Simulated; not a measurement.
# Magnetic state of YCrO4 from several starts, part 2 of 2

A self-consistent run ends on one state, which hangs on the start. Several orders of YCrO4 are therefore started and their energies compared.

Plane-wave spin-polarised DFT; first run at PBE with U = 3.5 eV on Cr d; each input names its own settings.

So far, largest site moment (μB): step 2 (run 1 (ferro ++)) 0.786; step 3 (start 2: antiferro +−) 0.758.

## 4. Start 3: antiferro q=(0,1/2,0) +−+−

Level of this step: PBE with U = 3.5 eV on Cr d; plane-wave spin-polarised DFT, collinear, default PAW files, self-consistent single point.

Wavevectors q are in fractions of the reciprocal vectors of the first cell as typed.

The shells start from the occupation matrices of the lowest run so far, in the hope that the orders share one orbital state.

This order needs a doubled cell of 24 atoms.

input.yaml reads:

```yaml
crystal:
  lattice:
    - [-3.556, 3.556, 3.1255]
    - [7.112, -7.112, 6.251]
    - [3.556, 3.556, -3.1255]
  atoms:
    - { symbol: "Y", position: [0.0, 0.0, 0.0] }
    - { symbol: "Y", position: [0.0, 0.5, 0.0] }
    - { symbol: "Y", position: [0.75, 0.125, 0.5] }
    - { symbol: "Y", position: [0.75, 0.625, 0.5] }
    - { symbol: Cr, position: [0.5, 0.25, 0.0], spin: 3.0 }
    - { symbol: Cr, position: [0.5, 0.75, 0.0], spin: -3.0 }
    - { symbol: Cr, position: [0.25, 0.375, 0.5], spin: 3.0 }
    - { symbol: Cr, position: [0.25, 0.875, 0.5], spin: -3.0 }
    - { symbol: O, position: [0.514, 0.166, 0.182] }
    - { symbol: O, position: [0.514, 0.666, 0.182] }
    - { symbol: O, position: [0.082, 0.2, 0.318] }
    - { symbol: O, position: [0.082, 0.7, 0.318] }
    - { symbol: O, position: [0.15, 0.166, 0.818] }
    - { symbol: O, position: [0.15, 0.666, 0.818] }
    - { symbol: O, position: [0.082, 0.382, 0.682] }
    - { symbol: O, position: [0.082, 0.882, 0.682] }
    - { symbol: O, position: [0.236, 0.459, 0.318] }
    - { symbol: O, position: [0.236, 0.959, 0.318] }
    - { symbol: O, position: [0.668, 0.243, 0.818] }
    - { symbol: O, position: [0.668, 0.743, 0.818] }
    - { symbol: O, position: [0.6, 0.459, 0.682] }
    - { symbol: O, position: [0.6, 0.959, 0.682] }
    - { symbol: O, position: [0.668, 0.425, 0.182] }
    - { symbol: O, position: [0.668, 0.925, 0.182] }
magnetization:
  spin_polarized: true
kpoints:
  mp_grid: { grid: [6, 3, 6] }
hamiltonian:
  xc: pbe
  hubbard:
    occupation_matrices:
      a2_more:
        matrix:
          - [0.8897, 0.0, 0.0, 0.0, -0.1619]
          - [0.0, 0.4076, -0.0095, 0.0, 0.0]
          - [0.0, -0.0095, 0.4076, 0.0, 0.0]
          - [0.0, 0.0, 0.0, 0.4154, 0.0]
          - [-0.1619, 0.0, 0.0, 0.0, 0.5325]
      a2_less:
        matrix:
          - [0.2655, 0.0, 0.0, 0.0, 0.0206]
          - [0.0, 0.3714, -0.0061, 0.0, 0.0]
          - [0.0, -0.0061, 0.3714, 0.0, 0.0]
          - [0.0, 0.0, 0.0, 0.3662, 0.0]
          - [0.0206, 0.0, 0.0, 0.0, 0.3226]
      a3_more:
        matrix:
          - [0.8897, 0.0, 0.0, 0.0, 0.1619]
          - [0.0, 0.4076, 0.0095, 0.0, 0.0]
          - [0.0, 0.0095, 0.4076, 0.0, 0.0]
          - [0.0, 0.0, 0.0, 0.4154, 0.0]
          - [0.1619, 0.0, 0.0, 0.0, 0.5325]
      a3_less:
        matrix:
          - [0.2655, 0.0, 0.0, 0.0, -0.0206]
          - [0.0, 0.3714, 0.0061, 0.0, 0.0]
          - [0.0, 0.0061, 0.3714, 0.0, 0.0]
          - [0.0, 0.0, 0.0, 0.3662, 0.0]
          - [-0.0206, 0.0, 0.0, 0.0, 0.3226]
    sites:
      - { site: 4, l: d, u_eff: 3.5, starting_ns: [{ spin: up, occupation_matrix: a2_more }, { spin: down, occupation_matrix: a2_less }] }
      - { site: 5, l: d, u_eff: 3.5, starting_ns: [{ spin: up, occupation_matrix: a2_less }, { spin: down, occupation_matrix: a2_more }] }
      - { site: 6, l: d, u_eff: 3.5, starting_ns: [{ spin: up, occupation_matrix: a3_more }, { spin: down, occupation_matrix: a3_less }] }
      - { site: 7, l: d, u_eff: 3.5, starting_ns: [{ spin: up, occupation_matrix: a3_less }, { spin: down, occupation_matrix: a3_more }] }
scf:
  occupations: { method: fermi_dirac, width: 0.1 }
  lower_state_search: "off"
checkpoint:
  write: ground.run
  compress: false
  write_wavefunctions: false
  write_every: 100000
```

Run with:

```
dft run input.yaml --threads 4 --pin off --max-ram 15360MiB --backend cpu --events-out ev --progress --plain --runs-dir out
```

Numbers of over 12 decimals in the logs are rounded to 6 here.

What it wrote:

```text
[...]
Crystal: 24 atoms, lattice volume = 316.179 Å³
Basis set: ecut = 420 eV, 6157 PW (Γ)
Bands: 128, of which v1, the nominal top of the filled ones, is band 98 counted from 1 (97 counted from 0)
Symmetry: 2 space group operations
k-points: 34 of 108 (time reversal used)
[...]
Starting moments: Σ|m| = 12 μB on 4 of 24 sites
[...]
Free energy (F): -37992.789543 eV
[...]
Internal energy: -37992.728953 eV  (E = F + TS)
E sigma→0 (E₀):  -37992.759248 eV
Entropy (-TS):   -0.060590 eV (-2.525 meV/atom)
Fermi energy:    8.488018 eV
[...]
--- Specified on-site occupations, and those of the state reported ---
  electrons in the specified blocks: 17.3996 specified, 17.3975 found
[...]
Occupation matrices written to <dir>
[key lines of the parts left out:]
SCF converged after 21 iterations
Magnetization: 0.0000 μB (98.0000 up, 98.0000 down)
```

Wall time 1.7 min (4 threads of Arm Neoverse V1, shared host); peak memory 2.5 GiB.

Site moment by atom:

```csv
atom,site moment (μB)
Y1,-0.003
Y2,0.003
Y3,0.003
Y4,-0.003
Cr5,0.767
Cr6,-0.767
Cr7,0.767
Cr8,-0.767
O9,-0.009
O10,0.009
O11,-0.010
O12,0.010
O13,-0.009
O14,0.009
O15,-0.009
O16,0.009
O17,-0.009
O18,0.009
O19,-0.009
O20,0.009
O21,-0.009
O22,0.009
O23,-0.010
O24,0.010
```

The run ends antiferromagnetic, with moments up to 0.767 μB, 0.914 meV an atom above the first run in free energy.

## 5. Order 4, typed as antiferro q=(0,1/2,0) +−−+

The density is converged from the given moments; the state reached depends on that start.

The shells start from the occupation matrices of the lowest run so far, in the hope that the orders share one orbital state.

The cell is doubled to 24 atoms to hold this order.

input.yaml: that of step 4 with these lines changed.

```diff
@@ -12,4 +12,4 @@
     - { symbol: Cr, position: [0.5, 0.75, 0.0], spin: -3.0 }
-    - { symbol: Cr, position: [0.25, 0.375, 0.5], spin: 3.0 }
-    - { symbol: Cr, position: [0.25, 0.875, 0.5], spin: -3.0 }
+    - { symbol: Cr, position: [0.25, 0.375, 0.5], spin: -3.0 }
+    - { symbol: Cr, position: [0.25, 0.875, 0.5], spin: 3.0 }
     - { symbol: O, position: [0.514, 0.166, 0.182] }
@@ -69,4 +69,4 @@
       - { site: 5, l: d, u_eff: 3.5, starting_ns: [{ spin: up, occupation_matrix: a2_less }, { spin: down, occupation_matrix: a2_more }] }
-      - { site: 6, l: d, u_eff: 3.5, starting_ns: [{ spin: up, occupation_matrix: a3_more }, { spin: down, occupation_matrix: a3_less }] }
-      - { site: 7, l: d, u_eff: 3.5, starting_ns: [{ spin: up, occupation_matrix: a3_less }, { spin: down, occupation_matrix: a3_more }] }
+      - { site: 6, l: d, u_eff: 3.5, starting_ns: [{ spin: up, occupation_matrix: a3_less }, { spin: down, occupation_matrix: a3_more }] }
+      - { site: 7, l: d, u_eff: 3.5, starting_ns: [{ spin: up, occupation_matrix: a3_more }, { spin: down, occupation_matrix: a3_less }] }
 scf:
```

What it wrote:

```text
[...]
Crystal: 24 atoms, lattice volume = 316.179 Å³
Basis set: ecut = 420 eV, 6157 PW (Γ)
Bands: 128, of which v1, the nominal top of the filled ones, is band 98 counted from 1 (97 counted from 0)
Symmetry: 2 space group operations
k-points: 34 of 108 (time reversal used)
[...]
Starting moments: Σ|m| = 12 μB on 4 of 24 sites
[...]
Free energy (F): -37992.774427 eV
[...]
Internal energy: -37992.718040 eV  (E = F + TS)
E sigma→0 (E₀):  -37992.746233 eV
Entropy (-TS):   -0.056387 eV (-2.349 meV/atom)
Fermi energy:    8.493546 eV
[...]
--- Specified on-site occupations, and those of the state reported ---
  electrons in the specified blocks: 17.3996 specified, 17.4021 found
[...]
Occupation matrices written to <dir>
[key lines of the parts left out:]
SCF converged after 22 iterations
Magnetization: 0.0000 μB (98.0000 up, 98.0000 down)
```

Wall time 1.7 min (4 threads); peak memory 2.5 GiB; 6.8 min of CPU time.

The run ends antiferromagnetic, with moments up to 0.757 μB, 1.54 meV an atom above the first run in free energy.

## 6. Start 5: antiferro q=(1/2,1/2,1/2) +−+−

The shells start from the occupation matrices of the lowest run so far, in the hope that the orders share one orbital state.

The cell is doubled to 24 atoms to hold this order.

This run holds the same structure in another cell (a 5.921 → 11.842 Å, b 11.842 → 6.251 Å, c 5.921 → 7.112 Å, α 106.2 → 90.0°, β 106.2 → 53.1°, γ 116.3 → 58.1°).

input.yaml reads:

```yaml
crystal:
  lattice:
    - [-7.112, 7.112, 6.251]
    - [0.0, 0.0, 6.251]
    - [0.0, 7.112, 0.0]
  atoms:
    - { symbol: "Y", position: [0.0, 0.0, 0.0] }
    - { symbol: "Y", position: [0.5, 0.0, 0.0] }
    - { symbol: "Y", position: [0.0, 0.25, 0.5] }
    - { symbol: "Y", position: [0.5, 0.25, 0.5] }
    - { symbol: Cr, position: [0.0, 0.5, 0.0], spin: 3.0 }
    - { symbol: Cr, position: [0.5, 0.5, 0.0], spin: -3.0 }
    - { symbol: Cr, position: [0.5, 0.75, 0.5], spin: 3.0 }
    - { symbol: Cr, position: [0.0, 0.75, 0.5], spin: -3.0 }
    - { symbol: O, position: [0.0, 0.332, 0.182] }
    - { symbol: O, position: [0.5, 0.332, 0.182] }
    - { symbol: O, position: [0.682, 0.4, 0.318] }
    - { symbol: O, position: [0.182, 0.4, 0.318] }
    - { symbol: O, position: [0.5, 0.332, 0.818] }
    - { symbol: O, position: [0.0, 0.332, 0.818] }
    - { symbol: O, position: [0.318, 0.764, 0.682] }
    - { symbol: O, position: [0.818, 0.764, 0.682] }
    - { symbol: O, position: [0.5, 0.918, 0.318] }
    - { symbol: O, position: [0.0, 0.918, 0.318] }
    - { symbol: O, position: [0.682, 0.486, 0.818] }
    - { symbol: O, position: [0.182, 0.486, 0.818] }
    - { symbol: O, position: [0.5, 0.918, 0.682] }
    - { symbol: O, position: [0.0, 0.918, 0.682] }
    - { symbol: O, position: [0.818, 0.85, 0.182] }
    - { symbol: O, position: [0.318, 0.85, 0.182] }
magnetization:
  spin_polarized: true
kpoints:
  mp_grid: { grid: [3, 6, 6] }
hamiltonian:
  xc: pbe
  hubbard:
    occupation_matrices:
      a2_more:
        matrix:
          - [0.8897, 0.0, 0.0, 0.0, -0.1619]
          - [0.0, 0.4076, -0.0095, 0.0, 0.0]
          - [0.0, -0.0095, 0.4076, 0.0, 0.0]
          - [0.0, 0.0, 0.0, 0.4154, 0.0]
          - [-0.1619, 0.0, 0.0, 0.0, 0.5325]
      a2_less:
        matrix:
          - [0.2655, 0.0, 0.0, 0.0, 0.0206]
          - [0.0, 0.3714, -0.0061, 0.0, 0.0]
          - [0.0, -0.0061, 0.3714, 0.0, 0.0]
          - [0.0, 0.0, 0.0, 0.3662, 0.0]
          - [0.0206, 0.0, 0.0, 0.0, 0.3226]
      a3_more:
        matrix:
          - [0.8897, 0.0, 0.0, 0.0, 0.1619]
          - [0.0, 0.4076, 0.0095, 0.0, 0.0]
          - [0.0, 0.0095, 0.4076, 0.0, 0.0]
          - [0.0, 0.0, 0.0, 0.4154, 0.0]
          - [0.1619, 0.0, 0.0, 0.0, 0.5325]
      a3_less:
        matrix:
          - [0.2655, 0.0, 0.0, 0.0, -0.0206]
          - [0.0, 0.3714, 0.0061, 0.0, 0.0]
          - [0.0, 0.0061, 0.3714, 0.0, 0.0]
          - [0.0, 0.0, 0.0, 0.3662, 0.0]
          - [-0.0206, 0.0, 0.0, 0.0, 0.3226]
    sites:
      - { site: 4, l: d, u_eff: 3.5, starting_ns: [{ spin: up, occupation_matrix: a2_more }, { spin: down, occupation_matrix: a2_less }] }
      - { site: 5, l: d, u_eff: 3.5, starting_ns: [{ spin: up, occupation_matrix: a2_less }, { spin: down, occupation_matrix: a2_more }] }
      - { site: 6, l: d, u_eff: 3.5, starting_ns: [{ spin: up, occupation_matrix: a3_more }, { spin: down, occupation_matrix: a3_less }] }
      - { site: 7, l: d, u_eff: 3.5, starting_ns: [{ spin: up, occupation_matrix: a3_less }, { spin: down, occupation_matrix: a3_more }] }
scf:
  occupations: { method: fermi_dirac, width: 0.1 }
  lower_state_search: "off"
checkpoint:
  write: ground.run
  compress: false
  write_wavefunctions: false
  write_every: 100000
```

What it wrote:

```text
[...]
Crystal: 24 atoms, lattice volume = 316.179 Å³
Basis set: ecut = 420 eV, 6145 PW (Γ)
Bands: 128, of which v1, the nominal top of the filled ones, is band 98 counted from 1 (97 counted from 0)
Symmetry: 4 space group operations
k-points: 32 of 108 (time reversal used)
[...]
Starting moments: Σ|m| = 12 μB on 4 of 24 sites
[...]
Free energy (F): -37992.777323 eV
[...]
Internal energy: -37992.712010 eV  (E = F + TS)
E sigma→0 (E₀):  -37992.744667 eV
Entropy (-TS):   -0.065313 eV (-2.721 meV/atom)
Fermi energy:    8.508118 eV
[...]
--- Specified on-site occupations, and those of the state reported ---
  electrons in the specified blocks: 17.3996 specified, 17.4000 found
[...]
Occupation matrices written to <dir>
[key lines of the parts left out:]
SCF converged after 21 iterations
Magnetization: 0.0000 μB (98.0000 up, 98.0000 down)
```

The job ended after 97 s (4 threads; peak memory 2.4 GiB).

The run ends antiferromagnetic, with moments up to 0.761 μB, 1.42 meV an atom above the first run in free energy.

## 7. Energies of the orders

Lowest of the starts tried; no proof of the ground state. Ranking, by row:

```csv
typed order,final state,order kept,energy over the lowest (meV an atom),energy (meV a magnetic atom),largest moment (μB),net moment (μB a cell),atoms
ferro ++,ferromagnetic,yes,0,0,0.786,2,12
"antiferro q=(0,1/2,0) +-+-",antiferromagnetic,yes,0.914,5.481,0.767,0,24
"antiferro q=(1/2,1/2,1/2) +-+-",antiferromagnetic,yes,1.423,8.536,0.761,0,24
"antiferro q=(0,1/2,0) +--+",antiferromagnetic,yes,1.543,9.26,0.757,0,24
antiferro +-,antiferromagnetic,yes,1.934,11.61,0.758,0,12
```

## 8. Do the couplings give these energies?

Couplings from a run on the lowest state (constrained moments), the nearest shells, then any above a tenth of the largest J:

```csv
pair,distance (Å),mean J (meV),range within the shell (meV)
Cr–Cr,3.88,1.26,0
Cr–Cr,5.88,0.266,0
Cr–Cr,5.92,0.157,0.063
Cr–Cr,6.25,0.127,0
Cr–Cr,7.11,0.0486,0
Cr–Cr,8.10,7.0e-4,0
Cr–Cr,8.58,-0.00166,0
Cr–Cr,9.23,0.00183,0
```

With E = −Σ J e·e over ordered pairs, summed pair by pair out to 11.67 Å, the orders cost (meV a magnetic atom):

```csv
typed order,self-consistent,from the couplings
ferro ++,0.0,0.0
"antiferro q=(0,1/2,0) +-+-",5.5,6.1
"antiferro q=(1/2,1/2,1/2) +-+-",8.5,8.6
"antiferro q=(0,1/2,0) +--+",9.3,10.1
antiferro +-,11.6,12.2
```

## 9. Outcome

```
lowest state found                : ferromagnetic (typed ferro ++)
largest site moment in that state : 0.786 μB
net moment a cell in that state   : 2 μB
next state                        : antiferromagnetic, 5.48 meV a magnetic atom higher
```

What this shows: Of the runs that finished, the ferromagnetic state from the start «ferro ++» lies lowest, with moments up to 0.786 μB, 5.5 meV a magnetic atom below the next, an antiferromagnetic state. The moments on Cr change by no more than 4 % between the orders, so they keep their size. The couplings rank the orders as the self-consistent runs do; the largest miss is 0.794 meV, on an order at 9.26 meV. These are free energies at a smearing of 0.1 eV; extrapolated to zero width the step to the next state is 2.66 meV a magnetic atom.

**Limits.** Only 5 distinct collinear end states were compared; further patterns, canted and longer-period orders are not in the ranking. The cell is a database entry; whether it is the phase that this substance takes at low temperature was not checked, so the results belong to this structure alone.

[Logs and program files are shortened in this print: banners, set-up blocks, solver, clock and traceback lines can be left out without a mark of their own.]

[Logs are printed without paths, hosts, clocks, repeated set-up lines and the standing remarks that a program may print on its own settings, such as how far it seeks lower states.]

[Hosts, paths, dates, database ids (printed as entryN), source tags and the programs' standing remarks are cut or masked in the printed files.]

[Where a cell is said to come from a database of computed structures, the database is the Materials Project.]
